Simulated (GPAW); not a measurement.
# Calculated records

How the form of the self-energy moves the gap of Ga2O3 (R-3c). It takes space group R-3c (No. 167, trigonal). The conventional cell has a = 4.997 Å, b = 4.997 Å, c = 13.451 Å, α = 90.00°, β = 90.00°, γ = 120.00°. Nearest to Ga lie 6 O at 1.93 to 2.08 Å. Nearest to O lie 4 Ga at 1.93 to 2.08 Å. Farther neighbours and most contacts between anions are not listed. The calculation used DFT, PBE, plane waves, PAW (and 3 further levels or steps) in GPAW 26.7.0, with cutoff 600 eV, GPAW PAW setups 1.2.1 data release, 4×4×4 k-mesh, nbands 455 in one of its runs. The G0W0, Godby-Needs plasmon pole is 4.769 eV. The one-shot HSE06 is 4.493 eV. The G0W0, extrapolated in the cutoff is 5.149 eV. The one-shot PBE0 is 5.221 eV and the G0W0, full frequency, Hilbert transform is 4.776 eV. The known limits are not at the basis limit; no spin-orbit coupling. It took 6 runs, 54 min in all on 4 MPI ranks of Intel Xeon Platinum 8488C (Sapphire Rapids), shared host (the runs of this entry). One-shot HSE06: −0.276 eV against G0W0, Godby-Needs plasmon pole. G0W0, extrapolated in the cutoff: +0.380 eV against G0W0, Godby-Needs plasmon pole, at other bands or cutoff, so not like for like. The cell and positions are those that the Materials Project relaxed with its own functionals (PBE, PBE+U or r2SCAN), kept fixed. This is not the form that Ga2O3 usually takes at ambient conditions. Limits: no spin-orbit coupling. Bands and cutoff are finite, so the gap is not at the basis limit. The miss can reach some tenths of an eV and take either sign; the mesh is an error of its own. The program warns of a poor linear fit in the extrapolation of some level, so the extrapolated values are rough.

```xyz
10
Lattice="2.4987 1.4426 4.4835 -2.4987 1.4426 4.4835 0.0000 -2.8852 4.4835" Properties=species:S:1:pos:R:3 pbc="T T T"
Ga    0.0000    0.0000   11.5082
Ga    0.0000    0.0000    8.6678
Ga    0.0000    0.0000    1.9425
Ga    0.0000    0.0000    4.7829
O     0.7575    1.5732    5.6044
O     0.9837   -1.4426    5.6044
O    -1.7412   -0.1306    5.6044
O    -0.7575   -1.5732    7.8462
O     1.7412    0.1306    7.8462
O    -0.9837    1.4426    7.8462
```

[Paths, hosts, dates, memory and timing lines, banners, echoed tables and standing remarks are left out of the program output.]

[Logs are printed without paths, hosts, clocks, repeated set-up lines and the standing remarks that a program may print on its own settings, such as how far it seeks lower states.]

[Runs of the session that timed out or met a known fault of the program may be left out.]

[Hosts, paths, dates, database ids (printed as entryN), source tags and the programs' standing remarks are cut or masked in the printed files.]
